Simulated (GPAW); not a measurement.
Planning a run of GPAW 26.7.0 on SrCl2 (Fm-3m). The input:

```python
import json
import numpy as np
from gpaw.mpi import world
from gpaw.hybrids.energy import non_self_consistent_energy
from gpaw.xc.rpa import RPACorrelation

exx = non_self_consistent_energy('full.gpw', 'EXX')
ecut = [100.411, 117.146, 133.881, 150.616, 167.351]
rpa = RPACorrelation('full.gpw', ecut=ecut, nfrequencies=10, skip_gamma=False, txt='rpa.txt')
res = {'exx_terms': exx, 'ec': rpa.calculate()}

if world.rank == 0:
    with open('result.json', 'w') as f:
        json.dump(res, f, default=lambda x: x.tolist())
```

```sh
mpirun -n 4 gpaw python run.py
```

The stored states that it reads are on a 4×4×4 mesh. Symmetry: Fm-3m, No. 225, cubic system. Conventional cell: a = 6.736 Å, b = 6.736 Å, c = 6.736 Å, α = 90.00°, β = 90.00°, γ = 90.00°. Nearest to Sr lie 8 Cl at 2.92 Å. Nearest to Cl lie 4 Sr at 2.92 Å. Farther neighbours and most contacts between anions are not listed.

Q: How long will it take on 4 MPI ranks of Arm Neoverse V2, shared host, and how much memory?

It took 6.5 min; on shared hardware allow 3.2 min to 13 min. Peak host memory was 1.4 GiB.

[Paths, hosts, dates, memory and timing lines, banners, echoed tables and standing remarks are left out of the program output.]

[Logs are printed without paths, hosts, clocks, repeated set-up lines and the standing remarks that a program may print on its own settings, such as how far it seeks lower states.]

[Runs of the session that timed out or met a known fault of the program may be left out.]

[Hosts, paths, dates, database ids (printed as entryN), source tags and the programs' standing remarks are cut or masked in the printed files.]
